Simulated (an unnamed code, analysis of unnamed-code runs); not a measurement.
# Charge state 0 of H_F in NaF (Fm-3m)

Aim: the structure, spin and electronic states of H_F in NaF (Fm-3m) with charge 0. The model is a cell of 64 host atoms with 1 F taken out and 1 H put in.

Calculated with the unnamed code; plane-wave PAW DFT, PBEsol; relaxation and single points of a defect supercell.

## 1. Starting point

The cell holds 64 atoms: 32 Na, 31 F and 1 H. Cell: a = 9.260 Å, b = 9.260 Å, c = 9.260 Å, α = 90.0°, β = 90.0°, γ = 90.0°. It derives from NaF (space group Fm-3m). Nearest the centre at fractional (0.250, 0.500, 0.500): H31 at 0.00 Å, Na12 at 2.31 Å, Na19 at 2.31 Å, Na25 at 2.31 Å, Na57 at 2.31 Å, Na28 at 2.32 Å, Na27 at 2.32 Å, F14 at 3.27 Å.

As a file:

```xyz
64
Lattice="9.2600 0.0000 0.0000 0.0000 9.2600 0.0000 0.0000 0.0000 9.2600" Properties=species:S:1:pos:R:3 pbc="T T T"
Na    0.0000    0.0000    0.0000
Na    0.0000    2.3150    2.3150
Na    2.3150    0.0000    2.3150
Na    2.3150    2.3150    0.0000
F     0.0000    0.0000    2.3150
F     0.0000    2.3150    0.0000
F     2.3150    0.0000    0.0000
F     2.3150    2.3150    2.3150
Na    0.0000    0.0000    4.6300
Na    0.0000    2.3150    6.9450
Na    2.3150    0.0000    6.9450
Na    2.3150    2.3150    4.6300
F     0.0000    0.0000    6.9450
F     0.0000    2.3150    4.6300
F     2.3150    0.0000    4.6300
F     2.3150    2.3150    6.9450
Na    0.0000    4.6300    0.0000
Na    0.0000    6.9450    2.3150
Na    2.3150    4.6300    2.3150
Na    2.3150    6.9450    0.0000
F     0.0000    4.6300    2.3150
F     0.0000    6.9450    0.0000
F     2.3150    4.6300    0.0000
F     2.3150    6.9450    2.3150
Na    0.0000    4.6300    4.6300
Na    0.0000    6.9450    6.9450
Na    2.3150    4.6300    6.9450
Na    2.3150    6.9450    4.6300
F     0.0000    4.6300    6.9450
F     0.0000    6.9450    4.6300
H     2.3150    4.6300    4.6300
F     2.3150    6.9450    6.9450
Na    4.6300    0.0000    0.0000
Na    4.6300    2.3150    2.3150
Na    6.9450    0.0000    2.3150
Na    6.9450    2.3150    0.0000
F     4.6300    0.0000    2.3150
F     4.6300    2.3150    0.0000
F     6.9450    0.0000    0.0000
F     6.9450    2.3150    2.3150
Na    4.6300    0.0000    4.6300
Na    4.6300    2.3150    6.9450
Na    6.9450    0.0000    6.9450
Na    6.9450    2.3150    4.6300
F     4.6300    0.0000    6.9450
F     4.6300    2.3150    4.6300
F     6.9450    0.0000    4.6300
F     6.9450    2.3150    6.9450
Na    4.6300    4.6300    0.0000
Na    4.6300    6.9450    2.3150
Na    6.9450    4.6300    2.3150
Na    6.9450    6.9450    0.0000
F     4.6300    4.6300    2.3150
F     4.6300    6.9450    0.0000
F     6.9450    4.6300    0.0000
F     6.9450    6.9450    2.3150
Na    4.6300    4.6300    4.6300
Na    4.6300    6.9450    6.9450
Na    6.9450    4.6300    6.9450
Na    6.9450    6.9450    4.6300
F     4.6300    4.6300    6.9450
F     4.6300    6.9450    4.6300
F     6.9450    4.6300    4.6300
F     6.9450    6.9450    6.9450
```

Screening for the image-charge correction: ε∞ = 1.89, ε0 = 5.31, computed on the host (DFPT, PBEsol).

The cell's shortest repeat is 9.3 Å.

## 2. Geometry, PBEsol

Each atom starts 0.05 Å or so off its site in a random direction: a symmetric start keeps its symmetry, and would miss off-centre moves and Jahn–Teller distortions. Forces are taken at the zone centre alone.

Contents of q0.relax_smeared/input.yaml:

```yaml
crystal:
  lattice:
    - [4.63, 0.0, 0.0]
    - [0.0, 4.63, 0.0]
    - [0.0, 0.0, 4.63]
  atoms:
    - { symbol: Na, position: [0.0, 0.0, 0.0] }
    - { symbol: Na, position: [0.0, 0.5, 0.5] }
    - { symbol: Na, position: [0.5, 0.0, 0.5] }
    - { symbol: Na, position: [0.5, 0.5, 0.0] }
    - { symbol: F, position: [0.0, 0.0, 0.5] }
    - { symbol: F, position: [0.0, 0.5, 0.0] }
    - { symbol: F, position: [0.5, 0.0, 0.0] }
    - { symbol: F, position: [0.5, 0.5, 0.5] }
  supercell: [2, 2, 2]
  defects: [{ substitution: { at: 30, symbol: H } }]
basis:
  ecutwfc: 420
  xc_grid: 2
hamiltonian:
  xc: pbesol
kpoints:
  mp_grid: { grid: [1, 1, 1] }
scf:
  occupations: { method: fermi_dirac, width: 0.01 }
  max_iter: 80
output:
  forces: true
  charged_corrections: { epsilon: 1.89, static_epsilon: 5.31 }
relax:
  f_tol: 0.01
  max_steps: 80
  random_displacement: { amplitude: 0.05, seed: 7073 }
checkpoint:
  write: "../q0.relax_smeared.run"
  compress: false
  write_wavefunctions: true
  write_every: 100000
```

Command:

```bash
$ dft run input.yaml --threads 8 --pin off --max-ram 14131MiB --backend cpu --events-out ev --progress --plain --runs-dir out
```

Numbers of over 12 decimals in the logs are rounded to 6 here.

Output:

```text
[... repeated set-up lines and file paths are left out, and long positions are rounded to six places ...]
Engine: dft, aarch64-unknown-linux-gnu
Pseudopotentials: kind: paw
Pseudopotential: Na, paw, valence charge 9, recommended cutoff 420 eV (normal), Na.paw
Pseudopotential: F, paw, valence charge 7, recommended cutoff 420 eV (normal), F.paw
Pseudopotential: H, paw, valence charge 1, recommended cutoff 420 eV (normal), H.paw
Functional definition: PBEsol
  exchange = pbesol_x
  correlation = pbesol_c
Crystal: 64 atoms, lattice volume = 794.023 Å³
Basis set: ecut = 420 eV, 15515 PW (Γ), exchange–correlation on 128×128×128 points (8 copies of the dense FFT grid, shifted against one another)
Bands: 317, of which v1, the nominal top of the filled ones, is band 253 counted from 1 (252 counted from 0)
Symmetry: 1 space group operations
k-points: 1
Non-local potential: Na, projectors of the file, l = 0: 3, l = 1: 2, l = 2: 1
Non-local potential: F, projectors of the file, l = 0: 2, l = 1: 2, l = 2: 1
Non-local potential: H, projectors of the file, l = 0: 2, l = 1: 1
PAW form: soft (Blöchl's): semilocal exchange-correlation on the pseudo side does not see the compensation charge
PAW frozen core: Na, regenerated for the run's functional, and the local potential with it (the file was generated under x = pbe(κ = 0.804, μ = 0.219515), c = pbe(β = 0.066725))
PAW frozen core: F, regenerated for the run's functional, and the local potential with it (the file was generated under x = pbe(κ = 0.804, μ = 0.219515), c = pbe(β = 0.066725))
PAW one-centre angular grid: Na, 110 points (default); XC on 64 Gauss nodes
PAW one-centre angular grid: F, 110 points (default); XC on 64 Gauss nodes
PAW one-centre angular grid: H, 110 points (default); XC on 64 Gauss nodes
Initial density: superposition of atomic densities (neutral atoms: chi_scale 0, normalization atom), corrected by the library's trained network
Initial wavefunctions: pseudopotential atomic-orbital guess
Functional: x = pbesol(κ = 0.804, μ = 0.123457), c = pbesol(β = 0.046)
SCF iter   1: F=—  HF=-72138.342247 eV  |F-HF|=—  |Δ(HF+E_count)|=         —  Δρ=1.19e-2  dr2=6.92e-1  ethr=1.77e-3  ⟨swp⟩=6.0  Hψ=1065  notcnv=0  defer=4
preconditioner: auto → Resta (q_TF=auto, 2.531 Å⁻¹)  ε∞=2.5  [insulator: Δε(μ)=4.387 eV  Ē_g=23.001 eV  σ=0.010 eV  W_gap=1.00  n_scr=202 (ndim 8)  ℏωp=27.7 eV  f_vac=0.112  D(μ)=0.00/eV (n_scr^D=0)  ε∞_Penn≈2.5]
SCF iter   2: F=—  HF=-72138.127162 eV  |F-HF|=—  |Δ(HF+E_count)|=   2.15e-1  Δρ=2.65e-3  dr2=2.32e-2  ethr=1.37e-4  ⟨swp⟩=2.0  Hψ=466  notcnv=0  defer=57
SCF iter   3: F=—  HF=-72138.120962 eV  |F-HF|=—  |Δ(HF+E_count)|=   6.20e-3  Δρ=6.23e-4  dr2=2.40e-3  ethr=4.58e-6  ⟨swp⟩=2.0  Hψ=376  notcnv=0  defer=57
SCF iter   4: F=—  HF=-72138.109984 eV  |F-HF|=—  |Δ(HF+E_count)|=   1.10e-2  Δρ=1.76e-4  dr2=1.97e-4  ethr=4.73e-7  ⟨swp⟩=2.0  Hψ=439  notcnv=0  defer=57
SCF iter   5: F=—  HF=-72138.110069 eV  |F-HF|=—  |Δ(HF+E_count)|=   8.55e-5  Δρ=4.06e-5  dr2=1.19e-5  ethr=3.89e-8  ⟨swp⟩=2.0  Hψ=354  notcnv=0  defer=57
SCF iter   6: F=—  HF=-72138.110076 eV  |F-HF|=—  |Δ(HF+E_count)|=   6.71e-6  Δρ=2.83e-5  dr2=3.80e-6  ethr=4.94e-10  ⟨swp⟩=4.0  Hψ=916  notcnv=0
SCF iter   7: F=-72138.110076 eV  HF=-72138.110076 eV  |F-HF|=1.28e-7  |Δ(HF+E_count)|=   2.85e-7  Δρ=4.81e-6  dr2=1.26e-7  ethr=4.94e-10  ⟨swp⟩=3.0  Hψ=792  notcnv=0
SCF 1 converged in 7 iterations: F = -72138.110076 eV  dr2 = 1.26e-7
  greatest PAW one-centre occupation: 0.999 electrons in one spin orbital (limit 2), on the Na atom at site 2 (counted from 0), in its partial waves of l = 0
relax step   1: F+E_penalty+E_count = -72138.11007590 eV  Δ(F+E_penalty+E_count) = +0.000e0 eV  max|allowed force component| = 2.925e-1 eV/Å  Δτ_max = 0.0000 Å  (7 SCF iters, dr2 threshold 2.50e-6 eV, accepted)
[... the SCF cycles and remarks between the steps are left out from here to the last step ...]
relax step   2: F+E_penalty+E_count = -72138.29118331 eV  Δ(F+E_penalty+E_count) = -1.811e-1 eV  max|allowed force component| = 2.080e-1 eV/Å  Δτ_max = 0.1446 Å  (6 SCF iters, dr2 threshold 5.35e-6 eV, accepted)
relax step   3: F+E_penalty+E_count = -72138.41988585 eV  Δ(F+E_penalty+E_count) = -1.287e-1 eV  max|allowed force component| = 7.613e-3 eV/Å  Δτ_max = 0.0930 Å  (7 SCF iters, dr2 threshold 2.70e-6 eV, accepted)
iter 1 solved again at ethr=3.40e-9 eV; its pass at ethr=3.10e-3 eV (dr2=1.72e-5 eV) is discarded
SCF iter   1: F=—  HF=-72138.439503 eV  |F-HF|=—  |Δ(HF+E_count)|=         —  Δρ=6.81e-5  dr2=1.84e-5  ethr=3.40e-9  ⟨swp⟩=1.0  Hψ=877  notcnv=0  defer=57
SCF iter   2: F=—  HF=-72138.419891 eV  |F-HF|=—  |Δ(HF+E_count)|=   1.96e-2  Δρ=6.27e-5  dr2=1.69e-5  ethr=3.40e-9  ⟨swp⟩=2.0  Hψ=520  notcnv=0  defer=57
SCF iter   3: F=—  HF=-72138.419886 eV  |F-HF|=—  |Δ(HF+E_count)|=   4.14e-6  Δρ=2.77e-5  dr2=3.27e-6  ethr=3.34e-9  ⟨swp⟩=2.0  Hψ=344  notcnv=0  defer=57
SCF iter   4: F=—  HF=-72138.419886 eV  |F-HF|=—  |Δ(HF+E_count)|=   4.99e-7  Δρ=8.65e-6  dr2=3.03e-7  ethr=6.47e-10  ⟨swp⟩=3.0  Hψ=601  notcnv=0  defer=57
SCF iter   5: F=-72138.419886 eV  HF=-72138.419886 eV  |F-HF|=9.71e-9  |Δ(HF+E_count)|=   1.65e-7  Δρ=1.80e-6  dr2=1.11e-8  ethr=1.98e-11  ⟨swp⟩=3.0  Hψ=827  notcnv=0
SCF 4 converged in 5 iterations: F = -72138.419886 eV  dr2 = 1.11e-8
relax step   4: F+E_penalty+E_count = -72138.41988607 eV  Δ(F+E_penalty+E_count) = -2.250e-7 eV  max|allowed force component| = 7.627e-3 eV/Å  Δτ_max = 0.0000 Å  (5 SCF iters, accepted)
NSCF: frozen V_eff on 1 k-points
the band table was solved once a step of the walk had ended and its energy, with any forces and stress, was formed, with the checks that follow a solve (1163 applications of the Hamiltonian). They found nothing against the state; [...]
SCF converged after 5 iterations
Free energy (F): -72138.419886 eV
Harris-Foulkes:  -72138.419886 eV  (|F-HF|=9.71e-9)
Internal energy: -72138.419886 eV  (E = F + TS)
E sigma→0 (E₀):  -72138.419886 eV
Fermi energy:    5.060605 eV
--- Per-component energies (eV) ---
  E_band       = -7445.489279
  E_kinetic    = 10317.370947
  E_local      = -54051.738605  (includes V_loc(G=0)·N_el)
  E_nonlocal   = 6002.308549
  E_hartree    = 19177.588988
  E_xc         = -3708.474335
  E_vxc        = -4787.733742  (∫ρ·V_xc dr)
  E_paw        = -14111.408188  (= ΣΔE_a)
  E_vpaw       = -3280.925210  (= ΣTr[D̂ρ^β])
  E_aug_tail   = 0.060081  (compensation charges beyond the density's cutoff)
  E_ewald      = -35767.193246
  E_core_change = 3.065922  (= ΣΔE_core)
  E_smearing   = -0.000000  (= −TS)
  E_closure    = 0.000000  (closes the sum)
  Σ components = -72138.419886   (vs F -72138.419886, Δ=0.00e0)
--- Forces (eV/Å), atoms counted from 1 ---
  atom   1  Na    -0.00142208     0.00143163    -0.00090354
  atom   2  Na     0.00047729     0.00297796     0.00056827
  [... 9 atoms left out ...]
  atom  12  Na     0.00020460    -0.00012674     0.00259128
  [... 1 atom left out ...]
  atom  14  F      0.00190596     0.00310519    -0.00013833
  [... 4 atoms left out ...]
  atom  19  Na     0.00109430     0.00308345    -0.00074723
  [... 4 atoms left out ...]
  atom  24  F     -0.00000889    -0.00293261     0.00247546
  atom  25  Na    -0.00254088    -0.00080527    -0.00122022
  [... 1 atom left out ...]
  atom  27  Na     0.00042108     0.00120139     0.00099039
  atom  28  Na     0.00164685     0.00059363     0.00026112
  [... 1 atom left out ...]
  atom  30  F      0.00022545    -0.00236336     0.00226440
  atom  31  H     -0.00238259    -0.00762842    -0.00168429
  [... 25 atoms left out ...]
  atom  57  Na     0.00151301    -0.00379934     0.00051192
  [... 7 atoms left out ...]
  max |Σ_I F_I| component: 3.93e-4 eV/Å
--- Band table (eV) ---
  k-point 0: bands = ["-45.8755", "-45.8711", "-45.8708", "-45.8702", [... 309 left out ...] "15.6778", "15.6780", "15.6862", "15.6939"]
--- Relaxed structure (4 steps of the walk, 4 accepted, 0 SCFs on fresh bases) ---
  F+E_penalty+E_count = -72138.41988607 eV   max|allowed force component| = 7.627e-3 eV/Å
  atoms:
    - { symbol: Na, position: [-0.000412, -0.000215, -0.000281] }
    - { symbol: Na, position: [-0.000334, 0.249857, 0.249749] }
    [... 9 atoms left out ...]
    - { symbol: Na, position: [0.249666, 0.247641, 0.499651] }
    [... 1 atom left out ...]
    - { symbol: F, position: [-0.000774, 0.249483, 0.499665] }
    [... 4 atoms left out ...]
    - { symbol: Na, position: [0.249654, 0.499857, 0.247304] }
    [... 4 atoms left out ...]
    - { symbol: F, position: [0.249676, 0.750399, 0.249223] }
    - { symbol: Na, position: [-0.002594, 0.499986, 0.499708] }
    [... 1 atom left out ...]
    - { symbol: Na, position: [0.249646, 0.499936, 0.752098] }
    - { symbol: Na, position: [0.249666, 0.752440, 0.499647] }
    [... 1 atom left out ...]
    - { symbol: F, position: [-0.000700, 0.750425, 0.499595] }
    - { symbol: H, position: [0.249826, 0.500383, 0.499812] }
    [... 25 atoms left out ...]
    - { symbol: Na, position: [0.502066, 0.500138, 0.499701] }
    [... 7 atoms left out ...]
```

Elapsed: 9.1 s, on 8 threads of Arm Neoverse V2, shared host; peak memory 1.1 GiB.

Relaxation path:

```tsv
step	energy less that of the first step (eV)	largest force component (eV/Å)
1	0.0000	0.2925
2	-0.1811	0.2080
3	-0.3098	0.0076
4	-0.3098	0.0076
```

The atoms that moved most (Å, from the sites as typed, ahead of the random displacement, the mean shift of all atoms taken out):

```tsv
atom	dx	dy	dz	length
Na28	0.000	0.023	0.000	0.023
Na57	0.022	0.002	0.000	0.022
Na27	0.000	0.000	0.022	0.022
Na19	0.000	-0.001	-0.022	0.022
Na12	0.000	-0.021	0.000	0.021
Na25	-0.021	0.001	0.000	0.021
F61	0.005	0.001	0.005	0.007
F24	0.000	0.004	-0.004	0.006
```

The largest force component ends at 0.0076 eV/Å, within the tolerance of 0.01 eV/Å. The energy fell by 0.31 eV, counted from the randomly displaced start.

Neighbours of H31 at the end:

```tsv
atom	distance (Å)
Na28	2.334
Na57	2.336
Na27	2.336
Na25	2.337
Na19	2.338
Na12	2.340
F62	3.276
F32	3.276
F30	3.278
F24	3.278
F61	3.279
F53	3.280
F29	3.280
F21	3.280
F46	3.281
F16	3.281
```

(Continued in part 2 of 2.)

[Logs are printed without paths, hosts, clocks, repeated set-up lines and the standing remarks that a program may print on its own settings, such as how far it seeks lower states.]

[Hosts, paths, dates, database ids (printed as entryN), source tags and the programs' standing remarks are cut or masked in the printed files.]

[A defect's name tells the site on which it was built; relaxed atoms can leave that site.]

[For some hosts the program warned that the k-mesh of the response run may be too coarse for force constants and the static dielectric constant; such warnings are not shown here.]
